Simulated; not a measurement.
# Bi (R-3m, 2 atoms in the cell): energy less the reference against volume, fitted and tested on a withheld row

The database entry behind the starting cell lists a temperature near 78 K, so it need not match the best structure at ambient conditions.

System: Bi (R-3m, 2 atoms in the cell), 2 Bi in the cell. From the study “Bi (R-3m, 2 atoms in the cell): zone-centre modes under pressure”.

Method: DFT PBEsol, scalar-relativistic, plane waves, PAW; PAW set soft_1. Settings shared by all rows: cutoff 420 eV, 12×12×12 k-mesh. Spin-orbit coupling is left out, which can matter for the heavy elements here. The PAW files were made for PBE; the program adapts parts of them to the functional of the run, but their partial waves stay those of PBE, an approximation that was not tested in this session. Only the zone centre was solved, so an instability at another wavevector cannot show here.

Each row is one cell with its response, relaxed at fixed volume as far as symmetry leaves anything free; energies are extrapolated to zero smearing, and E0 is that at rest; shape and atoms are relaxed in each cell where symmetry leaves them free; all runs use 12×12×12 k points and Methfessel-Paxton smearing of 0.2 eV.

The table, with one value held back:

```csv
volume (Å³/atom),energy less the reference (meV/atom)
30.999,53.18
31.688,?
32.377,17.22
33.066,7.25
33.755,1.71
34.099,0.41
34.444,0.00
35.133,1.56
35.822,5.89
36.51,12.54
```

**Question.** What energy less the reference should the row at volume = 31.688 Å³/atom hold? Fit a suitable law to the other rows.

**Law.** Energy against volume follows the Birch–Murnaghan form, which is a polynomial in the Eulerian strain: third order, a cubic in t = (V/34.099)^(−2/3) − 1. In symbols, E = c0 + c1 t + c2 t² + c3 t³, with energy less the reference in meV/atom.

**Fit.** Least squares on 9 rows gives c0 = 0.43199, c1 = 126.911, c2 = 9516.88 and c3 = 12290.

```csv
volume (Å³/atom),t,computed,fit,computed − fit
30.999,0.065604,53.18,53.188,-0.008
32.377,0.03515,17.22,17.185,0.035
33.066,0.02072,7.25,7.257,-0.007
33.755,0.0067826,1.71,1.734,-0.024
34.099,0,0.41,0.432,-0.022
34.444,-0.0066887,0.00,0.005,-0.005
35.133,-0.019718,1.56,1.536,0.024
35.822,-0.032329,5.89,5.860,0.030
36.51,-0.044524,12.54,12.563,-0.023
```

The slope vanishes at t = -0.006756, so the minimum lies at V = 34.099 × (1 + t)^(−3/2) = 34.45 Å³/atom. There B = V d²E/dV² = (4/9)(1 + t)² (d²E/dt²) / V = 37.8 GPa.

**Prediction.** At volume = 31.688 Å³/atom, t = 0.050101, so the law predicts 32.225 meV/atom. The computed value is 32.29 meV/atom, 0.065 above the prediction. The row lies between fitted rows, so this is an interpolation. The miss is 2.9 times the rms residual of the fit, 0.022.

Wall times in the study that this comes from, which may hold more runs than are used here (PBEsol, Bi, 2 atoms, k-mesh 12×12×12, cutoff 420 eV), all on 4 threads of Intel Xeon at 2.50GHz (Skylake/Cascade Lake), shared host:

| run | runs | wall time |
| --- | --- | --- |
| cell relaxation | 11 | 42 to 85 s each |
| DFPT phonons | 10 | 2 to 2.3 min each |

[Logs are printed without paths, hosts, clocks, repeated set-up lines and the standing remarks that a program may print on its own settings, such as how far it seeks lower states.]

[Hosts, paths, dates, database ids (printed as entryN), source tags and the programs' standing remarks are cut or masked in the printed files.]
